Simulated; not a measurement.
**ZnSe (F-43m):Zn_Se, thermodynamic levels from a 54-atom cell**

Wanted: the transition levels of a antisite in ZnSe (F-43m), from a cell of 54 host atoms with 1 Se taken out and 1 Zn put in.

Program: an electronic-structure code. Level of theory: place-levels on r2SCAN runs: charge-transition levels and formation energies with image-charge correction and potential alignment at the atomic sites; PAW set soft_1. Results are calculated unless marked as measured.

## 1. The starting structure

The cell holds 54 atoms: 28 Zn and 26 Se. Its edges and angles: a = 12.017 Å, b = 12.017 Å, c = 12.017 Å, α = 60.0°, β = 60.0°, γ = 60.0°. It derives from ZnSe (space group F-43m). Nearest the centre at fractional (0.417, 0.417, 0.417): Zn28 at 0.00 Å, Zn45 at 2.45 Å, Zn33 at 2.45 Å, Zn29 at 2.45 Å, Zn27 at 2.45 Å, Se46 at 4.01 Å, Se34 at 4.01 Å, Se30 at 4.01 Å.

As a file:

```xyz
54
Lattice="0.0000 8.4973 8.4973 8.4973 0.0000 8.4973 8.4973 8.4973 0.0000" Properties=species:S:1:pos:R:3 pbc="T T T"
Zn    0.0000    0.0000    0.0000
Se    1.4162    1.4162    1.4162
Zn    2.8324    2.8324    0.0000
Se    4.2487    4.2487    1.4162
Zn    5.6649    5.6649    0.0000
Se    7.0811    7.0811    1.4162
Zn    2.8324    0.0000    2.8324
Se    4.2487    1.4162    4.2487
Zn    5.6649    2.8324    2.8324
Se    7.0811    4.2487    4.2487
Zn    8.4973    5.6649    2.8324
Se    9.9135    7.0811    4.2487
Zn    5.6649    0.0000    5.6649
Se    7.0811    1.4162    7.0811
Zn    8.4973    2.8324    5.6649
Se    9.9135    4.2487    7.0811
Zn   11.3298    5.6649    5.6649
Se   12.7460    7.0811    7.0811
Zn    0.0000    2.8324    2.8324
Se    1.4162    4.2487    4.2487
Zn    2.8324    5.6649    2.8324
Se    4.2487    7.0811    4.2487
Zn    5.6649    8.4973    2.8324
Se    7.0811    9.9135    4.2487
Zn    2.8324    2.8324    5.6649
Se    4.2487    4.2487    7.0811
Zn    5.6649    5.6649    5.6649
Zn    7.0811    7.0811    7.0811
Zn    8.4973    8.4973    5.6649
Se    9.9135    9.9135    7.0811
Zn    5.6649    2.8324    8.4973
Se    7.0811    4.2487    9.9135
Zn    8.4973    5.6649    8.4973
Se    9.9135    7.0811    9.9135
Zn   11.3298    8.4973    8.4973
Se   12.7460    9.9135    9.9135
Zn    0.0000    5.6649    5.6649
Se    1.4162    7.0811    7.0811
Zn    2.8324    8.4973    5.6649
Se    4.2487    9.9135    7.0811
Zn    5.6649   11.3298    5.6649
Se    7.0811   12.7460    7.0811
Zn    2.8324    5.6649    8.4973
Se    4.2487    7.0811    9.9135
Zn    5.6649    8.4973    8.4973
Se    7.0811    9.9135    9.9135
Zn    8.4973   11.3298    8.4973
Se    9.9135   12.7460    9.9135
Zn    5.6649    5.6649   11.3298
Se    7.0811    7.0811   12.7460
Zn    8.4973    8.4973   11.3298
Se    9.9135    9.9135   12.7460
Zn   11.3298   11.3298   11.3298
Se   12.7460   12.7460   12.7460
```

Screening for the image-charge correction: ε∞ = 7.48, ε0 = 10.54, computed on the host (DFPT, PBEsol, on the r2SCAN cell), and a cell off the functional's own equilibrium shifts the ionic part.

The cell's shortest repeat is 12.0 Å.

## 2. The runs of each charge state

Levels follow from differences of total energies between charge states, each relaxed by itself.

Each atom starts 0.05 Å or so off its site in a random direction: a symmetric start keeps its symmetry, and would miss off-centre moves and Jahn–Teller distortions. Forces are taken at one point at (¼, ¼, ¼). The cell holds 2 electrons more than the neutral one, with a uniform background that keeps it neutral on the whole.

The sampling was tested on the host first: at the k-points planned (1x1x1 shifted 0.25 0.25 0.25) its energy lies 0.060 eV an atom from the dense-mesh value, so the final energies take a denser sampling.

One of the inputs; charge, spin and start change from state to state.

File qm2.relax/input.yaml:

```yaml
crystal:
  lattice:
    - [0.0, 2.8324425, 2.8324425]
    - [2.8324425, 0.0, 2.8324425]
    - [2.8324425, 2.8324425, 0.0]
  atoms:
    - { symbol: Zn, position: [0.0, 0.0, 0.0] }
    - { symbol: Se, position: [0.25, 0.25, 0.25] }
  supercell: [3, 3, 3]
  defects: [{ substitution: { at: 27, symbol: Zn } }]
total_charge: -2
basis:
  ecutwfc: 500
  xc_grid: 2
hamiltonian:
  xc: r2scan
  pseudopotentials: { kind: paw, paw: { folder: soft_1 } }
kpoints:
  mp_grid: { grid: [1, 1, 1], shift: [0.25, 0.25, 0.25] }
scf:
  occupations: { method: fixed }
  max_iter: 80
output:
  forces: true
  charged_corrections: { epsilon: 7.48, static_epsilon: 10.54 }
relax:
  f_tol: 0.02
  max_steps: 80
  random_displacement: { amplitude: 0.05, seed: 5298 }
checkpoint:
  write: "../qm2.relax.run"
  compress: false
  write_wavefunctions: true
  write_every: 100000
```

Command:

```console
$ dft run input.yaml --threads 5 --pin off --max-ram 37683MiB --backend cuda --events-out ev --progress --plain --runs-dir out
```

Defect states can disperse in a cell of this size, so the energy is taken again at a 2×2×2 shifted mesh, on the relaxed structure.

The run of this state that the levels use, under r2SCAN:

File qm2.point/input.yaml:

```yaml
crystal:
  checkpoint: "../qm2.relax.run"
  host: checkpoint
total_charge: -2
basis:
  ecutwfc: 500
  xc_grid: 2
hamiltonian:
  xc: r2scan
  pseudopotentials: { kind: paw, paw: { folder: soft_1 } }
kpoints:
  mp_grid: { grid: [2, 2, 2], shift: [0.5, 0.5, 0.5] }
scf:
  occupations: { method: fermi_dirac, width: 0.01 }
  max_iter: 80
output:
  forces: true
  eigenvalues: true
  charged_corrections:
    epsilon: 7.48
    static_epsilon: 10.54
    defect_position: [0.416667, 0.416667, 0.416667]
  eigenstates: { localisation: true }
  populations: true
  band_densities: [{ bands: [v1, v1] }, { bands: [c1, c1] }]
  write_density: true
  write_potential: true
  volumetric_format: npy
checkpoint:
  read: "../qm2.relax.run"
  write: "../qm2.point.run"
  compress: false
  write_wavefunctions: false
  write_every: 100000
```

Relaxations under r2SCAN at one point at (¼, ¼, ¼); times on 1 × NVIDIA H100 80GB HBM3 with 5 threads of AMD EPYC 7R13 (Zen 3), shared host:

```csv
charge,moment (μB),occupations,outcome,steps,largest displacement against the far atoms (Å),time
−2,0,fixed,converged,21,1.23,29 s
−1,1,fixed,converged,16,1.14,34 s
0,0,fixed,converged,12,0.76,17 s
+1,1,fixed,converged,15,0.28,32 s
+2,0,fixed,converged,6,0.48,11 s
−2,2,fixed,converged,7,0.17,19 s
```

Single points under r2SCAN at a 2×2×2 shifted mesh; times on 1 × NVIDIA H100 80GB HBM3 with 5 threads of AMD EPYC 7R13 (Zen 3), shared host:

```csv
charge,moment (μB),occupations,outcome,time
−2,0,fermi-dirac,converged,14 s
−1,1,fermi-dirac,converged,34 s
0,0,fermi-dirac,converged,13 s
+1,1,fermi-dirac,converged,35 s
+2,0,fermi-dirac,converged,13 s
−2,2,fermi-dirac,converged,38 s
```

Distances (Å) from Zn28 to the nearest atoms after relaxation with r2SCAN:

```csv
charge,moment (μB),1.,2.,3.,4.,5.,6.
−2,0,Zn 2.27,Zn 2.28,Zn 2.43,Zn 2.46,Se 3.53,Se 3.80
−2,2,Zn 2.27,Zn 2.34,Zn 2.34,Zn 2.36,Se 3.96,Se 4.00
−1,1,Zn 2.32,Zn 2.38,Zn 2.44,Zn 2.47,Se 3.59,Se 3.87
0,0,Zn 2.35,Zn 2.46,Zn 2.46,Zn 2.64,Se 3.76,Se 3.78
+1,1,Zn 2.45,Zn 2.56,Zn 2.80,Zn 2.82,Se 3.89,Se 3.90
+2,0,Zn 2.78,Zn 2.78,Zn 2.78,Zn 3.10,Se 3.88,Se 3.88
```

## 3. place-levels, r2SCAN

A charged cell interacts with its images and the background, and its potential has another zero than the host's. place-levels removes the first by a point-charge model, screened by the static dielectric constant since the ions have relaxed around the charge, and the second by comparing potentials at atoms far from the defect.

The host is a run of the defect-free crystal in the same cutoffs, grids and k-points, so that basis and sampling errors cancel in part in the differences. The host is run in a cell of 2 atoms on a matching mesh. Its band edges are searched through the zone by a band path, so the gap is smaller than, or equal to, that on the mesh. Chemical potentials are energies per atom of Se (trigonal (grey) selenium) and Zn (hcp), run with the same functional and cutoff.

File levels.point.yaml:

```yaml
host:
  run: host.point.run
states: [qm2.point.run, qm1_M1.point.run, q0.point.run, qp1_M1.point.run, qp2.point.run, qm2_M2.point.run]
geometry_from:
  qm2.point.run: qm2.relax.run
  qm1_M1.point.run: qm1_M1.relax.run
  q0.point.run: q0.relax.run
  qp1_M1.point.run: qp1_M1.relax.run
  qp2.point.run: qp2.relax.run
  qm2_M2.point.run: qm2_M2.relax.run
  host.point.run: host.relax.run
chemical_potentials:
  Se:
    energy: -5478.140172
    dataset: "<sha256 of the dataset>"
  Zn:
    energy: -3325.676395
    dataset: "<sha256 of the dataset>"
epsilon: 7.48
static_epsilon: 10.54
vertical:
  - { from: qm2.point.run, to: qm2.point_neutral.run }
  - { from: qm1_M1.point.run, to: qm1_M1.point_neutral.run }
  - { from: qp1_M1.point.run, to: qp1_M1.point_neutral.run }
  - { from: qp2.point.run, to: qp2.point_neutral.run }
  - { from: qm2_M2.point.run, to: qm2_M2.point_neutral.run }
```

Command:

```console
$ dft place-levels levels.point.yaml -- --threads 5 --pin off --max-ram 37683MiB
```

Numbers of over 12 decimals in the logs are rounded to 6 here.

Log:

```text
[... repeated set-up lines and file paths are left out, and long positions are rounded to six places ...]
(+2/+1) 1.030 eV above the valence edge, 0.833 eV under the conduction edge
(+1/0) 1.203 eV above the valence edge, 0.659 eV under the conduction edge
(0/-1) 1.748 eV above the valence edge, 0.114 eV under the conduction edge
(-1/-2) 1.907 eV above the valence edge (+2.526 eV without the band-filling correction), in the conduction band
formation energy of charge +2: +2.446 eV with the Fermi level at the valence edge
formation energy of charge +1: +3.476 eV with the Fermi level at the valence edge
formation energy of charge 0: +4.679 eV with the Fermi level at the valence edge
formation energy of charge -1: +6.427 eV with the Fermi level at the valence edge
formation energy of charge -2: +8.335 eV with the Fermi level at the valence edge
vertical -2 to 0: no energy, since no alignment is typed
  the change from vertical[0].from (qm2.point.run) to vertical[0].to (qm2.point_neutral.run): by its potential at epsilon 7.48 it stands at 0.409 0.433 0.389, with an rms radius of about 1.6 Å (0.0 1.6 0.0 Å across the planes of the cell's vectors); [...]
vertical -1 to 0: no energy, since no alignment is typed
  the change from vertical[1].from (qm1_M1.point.run) to vertical[1].to (qm1_M1.point_neutral.run): by its potential at epsilon 7.48 it stands at 0.401 0.388 0.449, with an rms radius of about 1.8 Å (0.0 0.0 1.8 Å across the planes of the cell's vectors); [...]
vertical +1 to 0: no energy, since no alignment is typed
  the change from vertical[2].from (qp1_M1.point.run) to vertical[2].to (qp1_M1.point_neutral.run): by its potential at epsilon 7.48 it stands at 0.407 0.413 0.405, with an rms radius of about 1.7 Å (1.0 1.1 0.9 Å across the planes of the cell's vectors); [...]
vertical +2 to 0: no energy, since no alignment is typed
  the change from vertical[3].from (qp2.point.run) to vertical[3].to (qp2.point_neutral.run): by its potential at epsilon 7.48 it stands at 0.415 0.415 0.416, with an rms radius of about 2.6 Å (1.5 1.5 1.5 Å across the planes of the cell's vectors); [...]
vertical -2 to 0: no energy, since no alignment is typed
  the change from vertical[4].from (qm2_M2.point.run) to vertical[4].to (qm2_M2.point_neutral.run): by its potential at epsilon 7.48 it stands at 0.413 0.412 0.413, with an rms radius of about 1.8 Å (1.0 1.0 1.0 Å across the planes of the cell's vectors); [...]
  edges by r2scan, gap 1.862 eV; the host is sampled to repeats of 24.03 Å
  the defect's cells are sampled to repeats of 24.03 Å, like sampling
  charge +2: -235606.5138 eV with its correction of +0.520 eV, at epsilon 10.54, aligned at sites: -0.1085 eV, mean over 19 atomic sites at or beyond 6.01 Å from the host's site at [0.4166, 0.4166, 0.4166] by the defect at [0.4167, 0.4167, 0.4167], with [...]
  charge +1: -235599.2363 eV with its correction of +0.088 eV, at epsilon 10.54, aligned at sites: -0.0962 eV, mean over 19 atomic sites at or beyond 6.01 Å from the host's site at [0.4166, 0.4166, 0.4166] by the defect at [0.4167, 0.4167, 0.4167], with [...]
  charge 0: +0.000 eV for its dipole among its images, +0.000 omitted
  charge -1: -235583.7891 eV with its correction of +0.243 eV, at epsilon 10.54, aligned at sites: -0.0587 eV, mean over 19 atomic sites at or beyond 6.01 Å from the host's site at [0.4166, 0.4166, 0.4166] by the defect at [0.4167, 0.4167, 0.4167], with [...]
  charge -2: -235575.0154 eV with its correction of +0.835 eV, at epsilon 10.54, aligned at sites: -0.0488 eV, mean over 19 atomic sites at or beyond 6.01 Å from the host's site at [0.4166, 0.4166, 0.4166] by the defect at [0.4167, 0.4167, 0.4167], with [...]
  charge -2: states[5] (qm2_M2.point.run) stands 0.378 eV higher, with a moment of 2.00 μB against 0.00
  of states[4] (qp2.point.run): it parts from the run that its charge is read beside by 2 carriers, of which the mean alone is read, by its potential at epsilon 7.48, taken for that of held ions (one typed too small widens it): that is narrow, but one of them [...]
  of states[3] (qp1_M1.point.run): its alignment with the host at atomic sites is doubtful: the mean over the far sites moves by -0.0549 eV from their farther parts to their nearer, more than 0.05 eV. [...]
  of states[1] (qm1_M1.point.run): it parts from the run at its places by a charge that spreads by about 1.8 Å along one vector (1.7 Å or more is wide), by its potential at epsilon 7.48, taken for that of held ions (one typed too small widens it), where the [...]
  of states[0] (qm2.point.run): it parts from the run that its charge is read beside by 2 carriers, of which the mean alone is read, by its potential at epsilon 7.48, taken for that of held ions (one typed too small widens it): that is narrow, but one of them [...]
  of states[5] (qm2_M2.point.run): its alignment with the host at atomic sites is doubtful: the mean over the far sites moves by +0.1258 eV from their farther parts to their nearer, more than 0.05 eV. [...]
  of vertical[0].from (qm2.point.run): its sublattices stand up to 0.0121 Å off the host's, which by the two runs' forces adds about +0.01 eV to its energy against the host's, and moves the band edges: relax the crystal first, and build the cells on it; [...]
  of vertical[1].from (qm1_M1.point.run): stability_check_not_made; [...]
  of vertical[2].from (qp1_M1.point.run): stability_check_not_made
  of vertical[3].from (qp2.point.run): it parts from the run that its charge is read beside by 2 carriers, of which the mean alone is read, by its potential at epsilon 7.48, taken for that of held ions (one typed too small widens it): that is narrow, but one [...]
  of vertical[4].from (qm2_M2.point.run): stability_check_not_made
```

It took 0.64 s on 5 threads of AMD EPYC 7R13 (Zen 3), shared host.

Under r2SCAN the gap is 1.86 eV, (+2/+1) 1.03, (+1/0) 1.20, (0/−1) 1.75, (−1/−2) 1.91 (outside the gap) (with band filling) eV.

[end of part 1 of 2]

[Logs are printed without paths, hosts, clocks, repeated set-up lines and the standing remarks that a program may print on its own settings, such as how far it seeks lower states.]

[Hosts, paths, dates, database ids (printed as entryN), source tags and the programs' standing remarks are cut or masked in the printed files.]

[Where a table of states has a column of steps, it counts the stored structures, which are thinned; the runs took as many ionic steps or more.]

[A defect's name tells the site on which it was built; relaxed atoms can leave that site.]

[For some hosts the program warned that the k-mesh of the response run may be too coarse for force constants and the static dielectric constant; such warnings are not shown here.]
